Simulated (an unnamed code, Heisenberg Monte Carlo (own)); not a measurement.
# CsFeO2: the spin model worked by hand

The couplings of CsFeO2 come from one DFT run. What ordering temperature do they give in mean field, and can the program's values be reproduced by hand?

Main program and level: unnamed code; PBEsol with U = 4.5 eV on Fe d; plane-wave spin-polarised DFT, collinear, default PAW files, exchange couplings from one run's states.

In doubt: warnings of the run leave room for a lower electronic state (unnamed code), so energies may not be the lowest and differences between runs may mislead; couplings from runs with rigid moments are approximate, which bears on exchange couplings and what follows from them.

## (1) Starting point

Symmetry: Fd-3m, No. 227, cubic system. Conventional cell: a = 8.601 Å, b = 8.601 Å, c = 8.601 Å, α = 90.00°, β = 90.00°, γ = 90.00°. Nearest to Cs lie 12 O at 3.57 Å and 4 Fe at 3.72 Å and 4 Cs at 3.72 Å. Nearest to Fe lie 4 O at 1.86 Å. O has 2 Fe at 1.86 Å and 6 Cs at 3.57 Å nearest. Farther neighbours and most contacts between anions are not listed.

Structure file:

```cif
data_structure
_symmetry_space_group_name_H-M 'P 1'
_symmetry_Int_Tables_number 1
_cell_length_a 6.0820
_cell_length_b 6.0820
_cell_length_c 6.0820
_cell_angle_alpha 60.000
_cell_angle_beta 60.000
_cell_angle_gamma 60.000
_cell_volume 159.08
loop_
_atom_site_label
_atom_site_type_symbol
_atom_site_fract_x
_atom_site_fract_y
_atom_site_fract_z
_atom_site_occupancy
Cs1 Cs 0.25000 0.25000 0.25000 1
Cs2 Cs 0.00000 0.00000 0.00000 1
Fe3 Fe 0.75000 0.75000 0.75000 1
Fe4 Fe 0.50000 0.50000 0.50000 1
O5 O 0.12500 0.62500 0.62500 1
O6 O 0.62500 0.12500 0.62500 1
O7 O 0.62500 0.62500 0.12500 1
O8 O 0.62500 0.62500 0.62500 1
```

## (2) What the run gave

The input, input.yaml:

```yaml
crystal:
  lattice:
    - [0.0, 4.3006251767, 4.3006251767]
    - [4.3006251767, 0.0, 4.3006251767]
    - [4.3006251767, 4.3006251767, 0.0]
  atoms:
    - { symbol: Cs, position: [0.25, 0.25, 0.25] }
    - { symbol: Cs, position: [0.0, 0.0, 0.0] }
    - { symbol: Fe, position: [0.75, 0.75, 0.75], spin: 3.6 }
    - { symbol: Fe, position: [0.5, 0.5, 0.5], spin: -3.6 }
    - { symbol: O, position: [0.125, 0.625, 0.625] }
    - { symbol: O, position: [0.625, 0.125, 0.625] }
    - { symbol: O, position: [0.625, 0.625, 0.125] }
    - { symbol: O, position: [0.625, 0.625, 0.625] }
magnetization:
  spin_polarized: true
kpoints:
  mp_grid: { grid: [6, 6, 6] }
  band_path:
    path:
      - [0.0, 0.0, 0.0]
      - [-0.5, -0.5, 0.0]
      - [-0.375, -0.375, 0.25]
      - [-0.375, 0.0, 0.375]
      - [0.0, 0.0, 0.0]
      - [0.0, 0.0, 0.5]
      - [-0.5, -0.25, 0.25]
    npoints: 11
hamiltonian:
  xc: pbesol
  hubbard:
    sites: [{ species: Fe, l: d, u_eff: 4.5, starting_ns: occupation_matrices }]
    projectors: ortho-atomic
scf:
  occupations: { method: fermi_dirac, width: 0.1 }
  lower_state_search: "off"
output:
  write_bands: true
  eigenstates:
    nscf_kmesh: { grid: [6, 6, 6] }
    top_band: c74
    exchange_couplings: { magnetic: [{ species: Fe }], moments: constrained }
checkpoint:
  read: ground.run
```

On the command line:

```sh
$ dft run input.yaml --threads 4 --pin off --max-ram 8192MiB --backend cpu --events-out ev --progress --plain --runs-dir out
```

Numbers of over 12 decimals in the logs are rounded to 6 here.

What it wrote:

```text
[...]
k-point 0 ↑: bands = [... 33 lower, 5.2399, 5.6483, 5.6483, 5.6483, 9.3406, 9.4771, 9.4771, 10.0081, ... 8 higher]
  k-point 1 ↑: bands = [... 33 lower, 5.2235, 5.6505, 5.7282, 5.7282, 9.4841, 9.4841, 9.5563, 9.9791, ... 8 higher]
  k-point 2 ↑: bands = [... 33 lower, 5.2196, 5.6549, 5.8292, 5.8292, 9.4261, 9.5071, 9.5071, 9.9304, ... 8 higher]
  k-point 15 ↓: bands = [... 33 lower, 5.3677, 5.7371, 5.8784, 5.9223, 9.3407, 9.4831, 9.5828, 9.6815, ... 8 higher]
Occupation matrices written to <dir>
[key lines of the parts left out:]
SCF converged after 16 iterations
Magnetization: -0.0000 μB (37.0000 up, 37.0000 down)
Free energy (F): -22309.679026 eV
Fermi energy:    7.635643 eV
```

Run time: 48 s. Hardware: 4 threads of AMD EPYC 9R45, shared host; peak memory 2.1 GiB.

This run about the antiferromagnetic state, at constrained moments, gave the couplings below. The convention is E = −Σ J_ij e_i·e_j over ordered pairs of unit vectors, so every pair counts twice and J > 0 favours parallel moments. The Fe atoms that carry the moments see the same couplings, so one of them stands for all; s is +1 for neighbours whose moment is parallel in this state and −1 for opposed ones.

```tsv
distance (Å)	neighbours z	s	J (meV)
3.72	4	-1	-46.4
6.08	12	+1	0.161
```

Shells beyond 6.08 Å are left out: from this cut on the running sum stays, over the next shells, within 2.5 % of the sum out to 10.5 Å, so closeness to the program's value is partly built in; the exercise shows the formula.

## (3) Mean-field temperature

Replace the neighbours of one spin by their thermal mean, ⟨e_j⟩ = s_j m ẑ. Since each pair enters the energy twice, the spin feels E = −h e_z with h = 2 J₀ m and J₀ = Σ z s J. A classical unit vector in this field has m = L(h/k_BT), and the Langevin function starts as L(x) ≈ x/3. A solution with m ≠ 0 first appears where 2 J₀/(3 k_BT) = 1.

| distance (Å) | z × s × J | term (meV) | running J₀ (meV) | 2 J₀/3k_B (K) |
| --- | --- | --- | --- | --- |
| 3.72 | 4 × (-1) × (-46.4) | 186 | 186 | 1436 |
| 6.08 | 12 × (+1) × (0.161) | 1.93 | 188 | 1451 |

With k_B = 0.08617 meV/K: T = 2 × 187.5 / (3 × 0.08617) = 1451 K. The program, summing all shells, gives 1452 K.

## (4) Energies of other orders

The energy of a collinear order is −Σ z s J a spin, with the signs s of that order. Summed by program over every pair out to 10.5 Å, against the free energies of self-consistent runs at a smearing of 0.1 eV (meV a magnetic atom, above «antiferro +−»; q in fractions of the reciprocal vectors of the smallest cell):

| typed order | from the couplings | self-consistent | largest moment (μB) |
| --- | --- | --- | --- |
| antiferro q=(0,1/2,1/2) +−+− | 188 | 206 | 3.63 |
| antiferro q=(0,0,1/2) +−+− | 280 | 321 | 3.68 |
| ferro ++ | 372 | 447 | 3.73 |

## (5) Summary of results

| Property | Result |
| --- | --- |
| J₀ from the table | 188 meV |
| mean-field temperature by hand | 1451 K |
| mean-field temperature of the program | 1452 K |

**Reading.** The table gives J₀ = 188 meV and a mean-field temperature of 1451 K, 0.11 % from the program's value. Summed by distance, the neighbours at 3.72 Å support the order most, with 186 meV. The couplings miss the energies of the other orders by up to 17 %; leaving out the last 1 Å of pairs moves the sums by up to 0.0147 meV. Fluctuations lower the estimate: 819 K by Tyablikov, 875 K by Monte Carlo (own code), smoothed heat-capacity peak and 963 K by its susceptibility peak, against 1452 K in mean field.

**Limits.** Couplings at another state differ pair by pair by 25 % of their summed size (both at rigid moments); this tests the other formula, not the couplings tabled. In sibling runs with other settings (the kind of rotation; 1 of 1 at rigid moments) this order has 1633 K in mean field. This exercise is set only for crystals whose listed pairs give the program's mean-field value within 4 %, so that agreement is no test of the method. Temperatures are for classical spins of fixed length. The cell is a computed entry of a database, at its computed volume; whether it is the phase that this substance takes at low temperature was not checked, so the results belong to this structure alone. The program's own search for lower states was off in the run that this rests on.

[Logs and program files are shortened in this print: banners, set-up blocks, solver, clock and traceback lines can be left out without a mark of their own.]

[Logs are printed without paths, hosts, clocks, repeated set-up lines and the standing remarks that a program may print on its own settings, such as how far it seeks lower states.]

[Hosts, paths, dates, database ids (printed as entryN), source tags and the programs' standing remarks are cut or masked in the printed files.]

[Where a cell is said to come from a database of computed structures, the database is the Materials Project.]
